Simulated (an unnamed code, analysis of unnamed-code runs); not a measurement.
**V_O (F centre) (+1) in a 72-atom cell of Li2O (Fm-3m)**

Wanted: the geometry of V_O (F centre) at charge +1 in Li2O (Fm-3m), and the states that it brings. We take a cell of 72 host atoms with 1 O taken out.

Program: the unnamed code. Level of theory: plane-wave PAW DFT, PBE; relaxation and single points of a defect supercell at fixed charge in a uniform background. Results are calculated unless marked as measured.

## Step 1: Set-up

The cell holds 71 atoms: 48 Li and 23 O. Its edges and angles: a = 10.343 Å, b = 6.542 Å, c = 9.251 Å, α = 90.0°, β = 90.0°, γ = 108.4°. It derives from Li2O (space group Fm-3m). Nearest the centre at fractional (0.500, 0.500, 0.250): Li7 at 2.00 Å, Li19 at 2.00 Å, Li20 at 2.00 Å, Li8 at 2.00 Å, Li22 at 2.00 Å, Li17 at 2.00 Å, Li5 at 2.00 Å, Li10 at 2.00 Å. The cell carries charge +1.

As a file:

```xyz
71
Lattice="9.2515 4.6257 0.0000 -4.6257 4.6257 0.0000 0.0000 0.0000 9.2515" Properties=species:S:1:pos:R:3 pbc="T T T"
Li   -1.1564    1.1564    1.1564
Li   -3.4693    3.4693    1.1564
Li    1.1564    1.1564    3.4693
Li   -1.1564    3.4693    3.4693
Li    1.1564    3.4693    1.1564
Li   -1.1564    5.7822    1.1564
Li    3.4693    3.4693    3.4693
Li    1.1564    5.7822    3.4693
Li    5.7822    3.4693    1.1564
Li    3.4693    5.7822    1.1564
Li    5.7822    5.7822    3.4693
Li    3.4693    8.0950    3.4693
Li   -1.1564    1.1564    3.4693
Li   -3.4693    3.4693    3.4693
Li    1.1564    1.1564    1.1564
Li   -1.1564    3.4693    1.1564
Li    1.1564    3.4693    3.4693
Li   -1.1564    5.7822    3.4693
Li    3.4693    3.4693    1.1564
Li    1.1564    5.7822    1.1564
Li    5.7822    3.4693    3.4693
Li    3.4693    5.7822    3.4693
Li    5.7822    5.7822    1.1564
Li    3.4693    8.0950    1.1564
O     0.0000    0.0000    0.0000
O    -2.3129    2.3129    0.0000
O     0.0000    2.3129    2.3129
O    -2.3129    4.6257    2.3129
O     2.3129    2.3129    0.0000
O     0.0000    4.6257    0.0000
O     4.6257    2.3129    2.3129
O     4.6257    4.6257    0.0000
O     2.3129    6.9386    0.0000
O     6.9386    4.6257    2.3129
O     4.6257    6.9386    2.3129
Li   -1.1564    1.1564    5.7822
Li   -3.4693    3.4693    5.7822
Li    1.1564    1.1564    8.0950
Li   -1.1564    3.4693    8.0950
Li    1.1564    3.4693    5.7822
Li   -1.1564    5.7822    5.7822
Li    3.4693    3.4693    8.0950
Li    1.1564    5.7822    8.0950
Li    5.7822    3.4693    5.7822
Li    3.4693    5.7822    5.7822
Li    5.7822    5.7822    8.0950
Li    3.4693    8.0950    8.0950
Li   -1.1564    1.1564    8.0950
Li   -3.4693    3.4693    8.0950
Li    1.1564    1.1564    5.7822
Li   -1.1564    3.4693    5.7822
Li    1.1564    3.4693    8.0950
Li   -1.1564    5.7822    8.0950
Li    3.4693    3.4693    5.7822
Li    1.1564    5.7822    5.7822
Li    5.7822    3.4693    8.0950
Li    3.4693    5.7822    8.0950
Li    5.7822    5.7822    5.7822
Li    3.4693    8.0950    5.7822
O     0.0000    0.0000    4.6257
O    -2.3129    2.3129    4.6257
O     0.0000    2.3129    6.9386
O    -2.3129    4.6257    6.9386
O     2.3129    2.3129    4.6257
O     0.0000    4.6257    4.6257
O     4.6257    2.3129    6.9386
O     2.3129    4.6257    6.9386
O     4.6257    4.6257    4.6257
O     2.3129    6.9386    4.6257
O     6.9386    4.6257    6.9386
O     4.6257    6.9386    6.9386
```

Known beforehand: the electronic dielectric constant, 2.92, and the static one, 7.83, computed on the host (DFPT, PBE).

The cell's shortest repeat is 6.5 Å.

Spin is on, and the cell's moment is fixed at 1 μB.

## Step 2: Relaxation, PBE

Random displacements of about 0.05 Å break the site symmetry at the start, so that the relaxation can reach a distorted minimum if there is one. Forces are taken at the zone centre alone. The cell holds 1 electron fewer than the neutral one, with a uniform background that keeps it neutral on the whole. The electron count is odd, so at least one spin is unpaired; this run locks the moment at 1 μB.

Input file qp1_M1.relax_smeared/input.yaml:

```yaml
crystal:
  lattice:
    - [9.25146868, 4.62573434, 0.0]
    - [-4.62573434, 4.62573434, 0.0]
    - [0.0, 0.0, 4.62573434]
  atoms:
    - { symbol: Li, position: [0.0, 0.25, 0.25] }
    - { symbol: Li, position: [0.0, 0.75, 0.25] }
    - { symbol: Li, position: [0.16666667, 0.08333333, 0.75] }
    - { symbol: Li, position: [0.16666667, 0.58333333, 0.75] }
    - { symbol: Li, position: [0.33333333, 0.41666667, 0.25] }
    - { symbol: Li, position: [0.33333333, 0.91666667, 0.25] }
    - { symbol: Li, position: [0.5, 0.25, 0.75] }
    - { symbol: Li, position: [0.5, 0.75, 0.75] }
    - { symbol: Li, position: [0.66666667, 0.08333333, 0.25] }
    - { symbol: Li, position: [0.66666667, 0.58333333, 0.25] }
    - { symbol: Li, position: [0.83333333, 0.41666667, 0.75] }
    - { symbol: Li, position: [0.83333333, 0.91666667, 0.75] }
    - { symbol: Li, position: [0.0, 0.25, 0.75] }
    - { symbol: Li, position: [0.0, 0.75, 0.75] }
    - { symbol: Li, position: [0.16666667, 0.08333333, 0.25] }
    - { symbol: Li, position: [0.16666667, 0.58333333, 0.25] }
    - { symbol: Li, position: [0.33333333, 0.41666667, 0.75] }
    - { symbol: Li, position: [0.33333333, 0.91666667, 0.75] }
    - { symbol: Li, position: [0.5, 0.25, 0.25] }
    - { symbol: Li, position: [0.5, 0.75, 0.25] }
    - { symbol: Li, position: [0.66666667, 0.08333333, 0.75] }
    - { symbol: Li, position: [0.66666667, 0.58333333, 0.75] }
    - { symbol: Li, position: [0.83333333, 0.41666667, 0.25] }
    - { symbol: Li, position: [0.83333333, 0.91666667, 0.25] }
    - { symbol: O, position: [0.0, 0.0, 0.0] }
    - { symbol: O, position: [0.0, 0.5, 0.0] }
    - { symbol: O, position: [0.16666667, 0.33333333, 0.5] }
    - { symbol: O, position: [0.16666667, 0.83333333, 0.5] }
    - { symbol: O, position: [0.33333333, 0.16666667, 0.0] }
    - { symbol: O, position: [0.33333333, 0.66666667, 0.0] }
    - { symbol: O, position: [0.5, 0.0, 0.5] }
    - { symbol: O, position: [0.5, 0.5, 0.5] }
    - { symbol: O, position: [0.66666667, 0.33333333, 0.0] }
    - { symbol: O, position: [0.66666667, 0.83333333, 0.0] }
    - { symbol: O, position: [0.83333333, 0.16666667, 0.5] }
    - { symbol: O, position: [0.83333333, 0.66666667, 0.5] }
  supercell: [1, 1, 2]
  defects: [{ vacancy: 31 }]
total_charge: 1
basis:
  ecutwfc: 420
  xc_grid: 2
hamiltonian:
  xc: pbe
kpoints:
  mp_grid: { grid: [1, 1, 1] }
magnetization:
  spin_polarized: true
  initial_magnetization: 1
  spin_locking: { lock_magnetization: hard }
scf:
  occupations: { method: fermi_dirac, width: 0.01 }
  max_iter: 80
output:
  forces: true
  charged_corrections: { epsilon: 2.92, static_epsilon: 7.83 }
relax:
  f_tol: 0.01
  max_steps: 80
  random_displacement: { amplitude: 0.05, seed: 7 }
checkpoint:
  write: "../qp1_M1.relax_smeared.run"
  compress: false
  write_wavefunctions: true
  write_every: 100000
```

Launch:

```
> dft run input.yaml --threads 4 --pin off --max-ram 7536MiB --backend cpu --events-out ev --progress --plain --runs-dir out
```

Numbers of over 12 decimals in the logs are rounded to 6 here.

The log of the run:

```text
[... repeated set-up lines and file paths are left out, and long positions are rounded to six places ...]
Engine: dft, x86_64-unknown-linux-gnu
Pseudopotentials: kind: paw
Pseudopotential: Li, paw, valence charge 3, recommended cutoff 420 eV (normal), Li.paw
Pseudopotential: O, paw, valence charge 6, recommended cutoff 420 eV (normal), O.paw
Functional definition: PBE
  parameter kappa = 0.804
  parameter beta = 0.066725
  exchange = pbe_x(kappa = kappa, mu = beta*pi^2/3)
  correlation = pbe_c(beta = beta)
Crystal: 71 atoms, lattice volume = 593.873 Å³
Basis set: ecut = 420 eV, 11589 PW (Γ), exchange–correlation on 144×90×128 points (8 copies of the dense FFT grid, shifted against one another)
Bands: 212, of which v1, the nominal top of the filled ones, is band 141 counted from 1 (140 counted from 0)
Symmetry: 1 space group operations
k-points: 1
Non-local potential: Li, projectors of the file, l = 0: 3, l = 1: 2, l = 2: 1
Non-local potential: O, projectors of the file, l = 0: 2, l = 1: 2, l = 2: 1
PAW form: soft (Blöchl's): semilocal exchange-correlation on the pseudo side does not see the compensation charge
PAW one-centre angular grid: Li, 110 points (default); XC on 64 Gauss nodes
PAW one-centre angular grid: O, 110 points (default); XC on 64 Gauss nodes
Initial density: superposition of atomic densities (chi_scale 0.1, normalization cell, long waves kept (reshape's long-wave potential 0.50 eV rms))
Starting moments: Σ|m| = 1 μB on 71 of 71 sites
Initial wavefunctions: pseudopotential atomic-orbital guess
Functional: x = pbe(κ = 0.804, μ = 0.219515), c = pbe(β = 0.066725)
SCF iter   1: F=—  HF=-22948.692458 eV  |F-HF|=—  |Δ(HF+E_count)|=         —  Δρ=2.58e-2 (↑2.27e-2 ↓2.58e-2)  dr2=1.10e1  dr2_m=7.57e-2  M=1.000 μB ∫|m|=1.013 μB  β_m=0.30  ethr=3.10e-3  ⟨swp⟩=5.0  Hψ=1660  notcnv=0  defer=104
preconditioner: auto → Resta (q_TF=auto, 2.408 Å⁻¹)  ε∞=3.0  [insulator: Δε(μ)=0.837 eV  Ē_g=14.833 eV  σ=0.010 eV  W_gap=1.00  n_scr=146 (ndim 8)  ℏωp=20.7 eV  f_vac=0.000  D(μ)=0.00/eV (n_scr^D=0)  ε∞_Penn≈3.0]
spin=Collinear: Resta preconditioning applied to the charge; magnetization (m = ρ↑ − ρ↓) channel mixes plain (no charge-response kernel on spin).
SCF iter   2: F=—  HF=-22947.480759 eV  |F-HF|=—  |Δ(HF+E_count)|=    1.21e0  Δρ=1.94e-2 (↑1.73e-2 ↓1.94e-2)  dr2=6.20e0  dr2_m=4.13e-2  M=1.000 μB ∫|m|=1.017 μB  β_m=0.65  ethr=3.10e-3  ⟨swp⟩=2.0  Hψ=499  notcnv=0  defer=128
SCF iter   3: F=—  HF=-22947.788703 eV  |F-HF|=—  |Δ(HF+E_count)|=   3.08e-1  Δρ=3.69e-3 (↑3.63e-3 ↓3.69e-3)  dr2=3.62e-1  dr2_m=2.74e-4  M=1.000 μB ∫|m|=1.051 μB  β_m=0.60  ethr=2.21e-3  ⟨swp⟩=3.0  Hψ=470  notcnv=0  defer=128
SCF iter   4: F=—  HF=-22947.792321 eV  |F-HF|=—  |Δ(HF+E_count)|=   3.62e-3  Δρ=1.39e-3 (↑1.29e-3 ↓1.39e-3)  dr2=2.91e-2  dr2_m=1.75e-4  M=1.000 μB ∫|m|=1.053 μB  β_m=0.76  ethr=1.29e-4  ⟨swp⟩=2.5  Hψ=580  notcnv=0  defer=128
SCF iter   5: F=—  HF=-22947.822805 eV  |F-HF|=—  |Δ(HF+E_count)|=   3.05e-2  Δρ=6.49e-4 (↑6.41e-4 ↓6.49e-4)  dr2=7.44e-3  dr2_m=9.48e-6  M=1.000 μB ∫|m|=1.052 μB  β_m=0.70  ethr=1.04e-5  ⟨swp⟩=3.0  Hψ=510  notcnv=0  defer=128
SCF iter   6: F=—  HF=-22947.824446 eV  |F-HF|=—  |Δ(HF+E_count)|=   1.64e-3  Δρ=2.48e-4 (↑2.47e-4 ↓2.48e-4)  dr2=9.56e-4  dr2_m=6.64e-7  M=1.000 μB ∫|m|=1.051 μB  β_m=0.66  ethr=2.65e-6  ⟨swp⟩=2.0  Hψ=496  notcnv=0  defer=128
SCF iter   7: F=—  HF=-22947.825056 eV  |F-HF|=—  |Δ(HF+E_count)|=   6.10e-4  Δρ=4.78e-5 (↑4.78e-5 ↓4.77e-5)  dr2=3.84e-5  dr2_m=1.27e-7  M=1.000 μB ∫|m|=1.051 μB  β_m=0.83  ethr=3.40e-7  ⟨swp⟩=2.0  Hψ=542  notcnv=0  defer=128
SCF iter   8: F=—  HF=-22947.825165 eV  |F-HF|=—  |Δ(HF+E_count)|=   1.09e-4  Δρ=2.31e-5 (↑2.29e-5 ↓2.31e-5)  dr2=1.05e-5  dr2_m=8.25e-9  M=1.000 μB ∫|m|=1.051 μB  β_m=0.72  ethr=1.37e-8  ⟨swp⟩=2.0  Hψ=469  notcnv=0  defer=128
SCF iter   9: F=-22947.825168 eV  HF=-22947.825168 eV  |F-HF|=3.41e-7  |Δ(HF+E_count)|=   3.04e-6  Δρ=6.24e-6 (↑6.13e-6 ↓6.24e-6)  dr2=7.00e-7  dr2_m=2.47e-9  M=1.000 μB ∫|m|=1.051 μB  ethr=8.90e-10  ⟨swp⟩=2.0  Hψ=989  notcnv=0
SCF 1 converged in 9 iterations: F = -22947.825168 eV  dr2 = 7.00e-7
  greatest PAW one-centre occupation: 1.000 electrons in one spin orbital (limit 2), on the Li atom at site 57 (counted from 0), in its partial waves of l = 0
relax step   1: F+E_penalty+E_count = -22947.82516794 eV  Δ(F+E_penalty+E_count) = +0.000e0 eV  max|allowed force component| = 1.062e0 eV/Å  Δτ_max = 0.0000 Å  (9 SCF iters, dr2 threshold 2.50e-6 eV, accepted)
[... the SCF cycles and remarks between the steps are left out from here to the last step ...]
relax step   2: F+E_penalty+E_count = -22949.06053425 eV  Δ(F+E_penalty+E_count) = -1.235e0 eV  max|allowed force component| = 5.424e-1 eV/Å  Δτ_max = 0.1464 Å  (7 SCF iters, dr2 threshold 7.06e-5 eV, accepted)
relax step   3: F+E_penalty+E_count = -22949.39434939 eV  Δ(F+E_penalty+E_count) = -3.338e-1 eV  max|allowed force component| = 7.803e-2 eV/Å  Δτ_max = 0.1143 Å  (7 SCF iters, dr2 threshold 1.84e-5 eV, accepted)
relax step   4: F+E_penalty+E_count = -22949.39962962 eV  Δ(F+E_penalty+E_count) = -5.280e-3 eV  max|allowed force component| = 3.520e-2 eV/Å  Δτ_max = 0.0227 Å  (6 SCF iters, dr2 threshold 3.81e-7 eV, accepted)
SCF iter   1: F=—  HF=-22949.401611 eV  |F-HF|=—  |Δ(HF+E_count)|=         —  Δρ=2.92e-4 (↑2.56e-4 ↓2.92e-4)  dr2=9.92e-4  dr2_m=2.37e-6  M=1.000 μB ∫|m|=1.043 μB  β_m=0.30  ethr=3.90e-6  ⟨swp⟩=5.0  Hψ=1069  notcnv=0  defer=122
SCF iter   2: F=—  HF=-22949.401638 eV  |F-HF|=—  |Δ(HF+E_count)|=   2.68e-5  Δρ=2.11e-4 (↑1.84e-4 ↓2.11e-4)  dr2=5.37e-4  dr2_m=1.31e-6  M=1.000 μB ∫|m|=1.043 μB  β_m=0.65  ethr=3.53e-7  ⟨swp⟩=1.0  Hψ=488  notcnv=0  defer=128
SCF iter   3: F=—  HF=-22949.401651 eV  |F-HF|=—  |Δ(HF+E_count)|=   1.31e-5  Δρ=3.40e-5 (↑3.40e-5 ↓3.40e-5)  dr2=2.32e-5  dr2_m=3.66e-9  M=1.000 μB ∫|m|=1.043 μB  β_m=0.55  ethr=1.91e-7  ⟨swp⟩=2.0  Hψ=439  notcnv=0  defer=128
SCF iter   4: F=—  HF=-22949.402121 eV  |F-HF|=—  |Δ(HF+E_count)|=   4.70e-4  Δρ=1.00e-5 (↑9.68e-6 ↓1.00e-5)  dr2=1.45e-6  dr2_m=2.27e-9  M=1.000 μB ∫|m|=1.043 μB  β_m=0.78  ethr=8.24e-9  ⟨swp⟩=2.0  Hψ=460  notcnv=0  defer=128
SCF iter   5: F=—  HF=-22949.402122 eV  |F-HF|=—  |Δ(HF+E_count)|=   1.09e-6  Δρ=3.18e-6 (↑3.03e-6 ↓3.18e-6)  dr2=1.07e-7  dr2_m=1.71e-10  M=1.000 μB ∫|m|=1.043 μB  β_m=0.89  ethr=5.17e-10  ⟨swp⟩=2.0  Hψ=443  notcnv=0  defer=128
SCF iter   6: F=-22949.402122 eV  HF=-22949.402122 eV  |F-HF|=3.15e-8  |Δ(HF+E_count)|=   1.41e-7  Δρ=1.49e-6 (↑1.47e-6 ↓1.49e-6)  dr2=4.03e-8  dr2_m=3.97e-12  M=1.000 μB ∫|m|=1.043 μB  ethr=3.56e-11  ⟨swp⟩=3.0  Hψ=889  notcnv=0
SCF 5 converged in 6 iterations: F = -22949.402122 eV  dr2 = 4.03e-8
relax step   5: F+E_penalty+E_count = -22949.40212178 eV  Δ(F+E_penalty+E_count) = -2.492e-3 eV  max|allowed force component| = 5.923e-3 eV/Å  Δτ_max = 0.0068 Å  (6 SCF iters, accepted)
NSCF: frozen V_eff on 1 k-points
the search or the solves at the SCF's close seem to have found levels that the self-consistency loop had missed (the run counts 1). By its estimate they hold under 1e-12 electrons; where the run keeps them, the occupations were computed again with them
SCF converged after 6 iterations
Stability checked in part: among states of this total moment the steps that led to this state did not find it unstable. No probe was made; neither looks for a lower state of another moment (fixed_total_moment; see scf.lower_state_search)
Magnetization: 1.0000 μB (141.0000 up, 140.0000 down)
Absolute magnetization: 1.0431 μB (∫|ρ↑−ρ↓|, with the PAW one-centre terms)
Spin contamination: 0.0022 ħ² per cell (⟨S²⟩ above its minimum at these occupations)
Per-site moments (μB) at R_I (Å): [(0.00036741, 0.821201), (0.000367373, 0.821070), (2.1628218952542685e-5, 0.816016), [... 68 left out ...]
Free energy (F): -22949.402122 eV
Harris-Foulkes:  -22949.402122 eV  (|F-HF|=3.15e-8)
Internal energy: -22949.402122 eV  (E = F + TS)
E sigma→0 (E₀):  -22949.402122 eV
Fermi energy:    5.118316 (↑ 6.107254, ↓ 4.342645) eV
--- Per-component energies (eV) ---
  E_band       = -4179.700339
  E_kinetic    = 5162.897547
  E_local      = -13888.945543  (includes V_loc(G=0)·N_el)
  E_nonlocal   = -482.826650
  E_hartree    = 4675.598814
  E_xc         = -2259.317838
  E_vxc        = -2891.415703  (∫ρ·V_xc dr)
  E_paw        = -4647.311152  (= ΣΔE_a)
  E_vpaw       = -1430.665955  (= ΣTr[D̂ρ^β])
  E_aug_tail   = 0.059566  (compensation charges beyond the density's cutoff)
  E_ewald      = -11509.556866
  E_smearing   = -0.000000  (= −TS)
  E_closure    = 0.000000  (closes the sum)
  E_deformation_potential = 17.084703  (in the stress; not in F)
  Σ components = -22949.402122   (vs F -22949.402122, Δ=0.00e0)
--- Forces (eV/Å), atoms counted from 1 ---
  atom   1  Li    -0.00048297     0.00101865    -0.00172201
  atom   2  Li    -0.00269046    -0.00134071     0.00051072
  [... 2 atoms left out ...]
  atom   5  Li     0.00130740     0.00454327     0.00314010
  [... 1 atom left out ...]
  atom   7  Li     0.00016631     0.00322070    -0.00151357
  atom   8  Li     0.00363200    -0.00275335     0.00042755
  [... 1 atom left out ...]
  atom  10  Li    -0.00096643    -0.00335511     0.00162202
  [... 6 atoms left out ...]
  atom  17  Li     0.00066037     0.00148606    -0.00320409
  [... 1 atom left out ...]
  atom  19  Li    -0.00144996    -0.00050676     0.00227479
  atom  20  Li     0.00125591    -0.00039669     0.00217147
  [... 1 atom left out ...]
  atom  22  Li    -0.00363350    -0.00073998    -0.00466599
  [... 4 atoms left out ...]
  atom  27  O     -0.00410484    -0.00437588    -0.00083588
  [... 7 atoms left out ...]
  atom  35  O      0.00513810     0.00464068    -0.00145281
  [... 36 atoms left out ...]
  max |Σ_I F_I| component: 1.00e-5 eV/Å
--- Charged-cell corrections in eV (Makov–Payne, q = +1.000 e, ε = 7.830) ---
  F (periodic)     = -22949.402122  (uncorrected; the corrections below are reported, never added to it)
  E_corr1          = +0.294960  (monopole, q²α_M/2εL)
  F Makov-Payne    = -22949.107162  (F + E_corr1; no measured alignment; for a localised charge, not one spread in a band: unchecked)
  no potential alignment in this run, which stands beside a crystal: run the host's input off dft write-host-input, and read the two finished runs by dft place-levels (neither reads a slab, a wire or a sheet, whose cell leaves a vacuum)
--- Band table (eV) ---
  k-point 0 ↑: bands = ["-40.2971", "-40.2630", "-40.2555", "-40.2356", [... 204 left out ...] "15.7963", "15.9627", "16.0591", "16.0739"]
  k-point 0 ↓: bands = ["-40.2752", "-40.2397", "-40.2336", "-40.2120", [... 204 left out ...] "15.8132", "15.9731", "16.0876", "16.1113"]
--- Relaxed structure (5 steps of the walk, 5 accepted, 0 SCFs on fresh bases) ---
  F+E_penalty+E_count = -22949.40212178 eV   max|allowed force component| = 5.923e-3 eV/Å
  atoms:
    - { symbol: Li, position: [0.001373, 0.249956, 0.123239] }
    - { symbol: Li, position: [-0.001607, 0.748468, 0.123155] }
    [... 2 atoms left out ...]
    - { symbol: Li, position: [0.317784, 0.408118, 0.112730] }
    [... 1 atom left out ...]
    - { symbol: Li, position: [0.499852, 0.226404, 0.386545] }
    - { symbol: Li, position: [0.499930, 0.772308, 0.386540] }
    [... 1 atom left out ...]
    - { symbol: Li, position: [0.681866, 0.590312, 0.112835] }
    [... 6 atoms left out ...]
    - { symbol: Li, position: [0.317939, 0.408350, 0.387146] }
    [... 1 atom left out ...]
    - { symbol: Li, position: [0.499907, 0.226423, 0.113249] }
    - { symbol: Li, position: [0.499823, 0.772090, 0.113290] }
    [... 1 atom left out ...]
    - { symbol: Li, position: [0.681956, 0.590274, 0.387232] }
    [... 4 atoms left out ...]
    - { symbol: O, position: [0.167743, 0.333208, 0.249992] }
    [... 7 atoms left out ...]
    - { symbol: O, position: [0.832024, 0.665356, 0.249964] }
    [... 36 atoms left out ...]
```

It took 28 s on 4 threads of Intel Xeon Platinum 8488C (Sapphire Rapids), shared host; peak memory 1.1 GiB; 1.7 min of CPU time.

Step by step:

| step | energy less that of the first step (eV) | largest force component (eV/Å) |
| --- | --- | --- |
| 1 | 0.0000 | 1.0625 |
| 2 | -1.2354 | 0.5424 |
| 3 | -1.5692 | 0.0780 |
| 4 | -1.5745 | 0.0352 |
| 5 | -1.5770 | 0.0059 |

The atoms that moved most (Å, from the sites as typed, ahead of the random displacement, the mean shift of all atoms taken out):

```
atom      dx      dy      dz  length
 Li5  -0.107  -0.108  -0.113   0.189
Li22   0.107   0.107   0.114   0.189
Li17  -0.106  -0.106   0.113   0.188
Li10   0.106   0.106  -0.112   0.187
 Li8  -0.106   0.107   0.107   0.185
Li19   0.106  -0.106  -0.108   0.185
Li20  -0.106   0.105  -0.108   0.184
 Li7   0.105  -0.106   0.107   0.184
```

The largest force component ends at 0.0059 eV/Å, within the tolerance of 0.01 eV/Å. The energy fell by 1.58 eV, counted from the randomly displaced start.

The atoms nearest to the centre after the run:

```
atom  distance (Å)
 Li8         2.184
Li20         2.184
Li10         2.190
 Li7         2.190
Li22         2.191
Li17         2.191
Li19         2.191
 Li5         2.193
```

(Continued in part 2 of 2.)

[Logs are printed without paths, hosts, clocks, repeated set-up lines and the standing remarks that a program may print on its own settings, such as how far it seeks lower states.]

[Hosts, paths, dates, database ids (printed as entryN), source tags and the programs' standing remarks are cut or masked in the printed files.]

[A defect's name tells the site on which it was built; relaxed atoms can leave that site.]

[For some hosts the program warned that the k-mesh of the response run may be too coarse for force constants and the static dielectric constant; such warnings are not shown here.]
